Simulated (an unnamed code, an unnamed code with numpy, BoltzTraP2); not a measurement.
## GaP: electron mobility, acoustic against temperature, fitted and tested on a withheld row

System: GaP, 1 Ga and 1 P in the cell, space group F-43m. Cell as run: a = 3.812, b = 3.812, c = 3.812 Å, angles 60.0, 60.0, 60.0°, 2 atoms. From the study “GaP: polar coupling, polarons and model mobilities”.

Method: DFT LDA, scalar-relativistic, plane waves, PAW (unnamed code). Settings shared by all rows: cutoff 420 eV. The relaxation-time mobilities include in-scattering, computed again from the inputs after a first pass without it. The continuum model cannot tell whether a carrier traps itself on a few atoms, as holes do in many halides and oxides. Two models stand side by side: the polaron model dresses the carrier and counts polar modes alone, while the relaxation-time model keeps the bare mass and adds acoustic and impurity scattering, so their mobilities need not agree. Hellwarth's formula also reads low where kT is well under the phonon energy, by about 3kT/2ħω. These are closed-form models on parabolic, isotropic bands, good for trends.

Models at n = N_ionised = 1e16 cm^-3; no intervalley or optical deformation scattering.

The table, with one value held back:

| temperature (K) | electron mobility, acoustic (cm²/Vs) |
| --- | --- |
| 100 | 20600 |
| 150 | 11200 |
| 200 | 7280 |
| 300 | ? |
| 400 | 2580 |
| 500 | 1840 |
| 700 | 1110 |

**Question.** Choose a law, fit it, and give the withheld electron mobility, acoustic (temperature = 300 K).

**Law.** Phonon-limited mobilities often follow a power of the temperature over a limited range, a straight line of ln μ against ln T. Only rows from 200 K up are used. In symbols, ln μ = c0 + c1 ln T, with electron mobility, acoustic in cm²/Vs.

**Fit.** Least squares on 4 rows: the means are 6.01388 for ln T and 7.8195 for ln μ; the sums about the means are Sxx = 0.841449 and Sxy = -1.26328. So c1 = Sxy/Sxx = -1.5013 and c0 = 7.8195 − c1 × 6.01388 = 16.848.

| temperature (K) | ln T | ln μ | computed | fit | computed − fit |
| --- | --- | --- | --- | --- | --- |
| 200 | 5.2983 | 8.8929 | 7280 | 7285.7 | -5.7 |
| 400 | 5.9915 | 7.8555 | 2580 | 2573.3 | 6.7 |
| 500 | 6.2146 | 7.5175 | 1840 | 1840.9 | -0.9 |
| 700 | 6.5511 | 7.0121 | 1110 | 1110.8 | -0.8 |

The exponent is c1 = -1.5, so μ goes as T^-1.5 over this range. This recovers the T^(−3/2) law that the deformation-potential formula has built in.

**Prediction.** At temperature = 300 K, ln T = 5.7038, the fit gives ln μ = 8.2849, so the law predicts 3963.5 cm²/Vs. The computed value is 3960 cm²/Vs, 3.5 below the prediction (0.1 % of it). The row lies between fitted rows, so this is an interpolation.

Measured cost of this study's runs, whether or not they are used above (GaP, 2 atoms), all on 2 threads of Arm Neoverse N1, shared host:

| program | run | level | k-mesh | cutoff | dense mesh | runs | wall time |
| --- | --- | --- | --- | --- | --- | --- | --- |
| unnamed code | SCF | LDA | 6×6×6 | 420 eV | – | 1 | 1.1 s |
| unnamed code | cell relaxation | LDA | 8×8×8 | 420 eV | – | 2 | 3.9 to 9.5 s each |
| unnamed code | SCF, dense-mesh levels and bands, from a saved state | LDA | 8×8×8 | 420 eV | 22×22×22 | 1 | 15 s |
| unnamed code | SCF and states at listed k-points, from a saved state | LDA | 8×8×8 | 420 eV | – | 3 | 2.8 to 9.9 s each |
| BoltzTraP2 | BoltzTraP2 interpolation and integration | LDA | – | – | 22×22×22 | 1 | 8.5 s |
| unnamed code | SCF and states at listed k-points | LDA | 8×8×8 | 420 eV | – | 4 | 3 to 5.2 s each |
| unnamed code | SCF | LDA | 8×8×8 | 420 eV | – | 1 | 4.2 s |
| unnamed code | SCF | LDA, spin-orbit | 8×8×8 | 420 eV | – | 1 | 12 s |
| unnamed code | relaxation of atoms and states at listed k-points | LDA | 8×8×8 | 420 eV | – | 2 | 16 s each |
| unnamed code | DFPT phonons | LDA | 8×8×8 | 420 eV | – | 1 | 43 s |

[Hosts, paths, dates, database ids (printed as entryN), source tags and the programs' standing remarks are cut or masked in the printed files.]
